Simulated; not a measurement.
# Calculated records

```xyz
4
Lattice="4.034 0.000 0.000 -2.017 3.493 0.000 0.000 0.000 6.472" Properties=species:S:1:pos:R:3 pbc="T T T" subject="LuCuTe2: relaxation and first checks" method="DFT PBEsol+D3(BJ), scalar-relativistic, plane waves, PAW" program="unnamed code" settings_of_one_run="cutoff 420 eV, 12×12×8 k-mesh, Gaussian occupations, smearing width 0.1 eV" cost="4 runs, 3.4 min in all on 2 threads of Arm Neoverse V2, shared host (the runs of this entry)" notes="Spin–orbit coupling is left out, which can shift and split bands of the heavier elements." volume_per_atom="22.8 Å³" gap_on_the_k_mesh_of_the_ground_state="0 eV"
Lu    0.000    0.000    0.000
Cu    0.000    0.000    3.236
Te    0.000    2.329    1.799
Te    2.017    1.164    4.673
```

[Launcher and loader lines and one remark on files are left out of these logs.]

[Logs are printed without paths, hosts, clocks, repeated set-up lines and the standing remarks that a program may print on its own settings, such as how far it seeks lower states.]

[Hosts, paths, dates, database ids (printed as entryN), source tags and the programs' standing remarks are cut or masked in the printed files.]
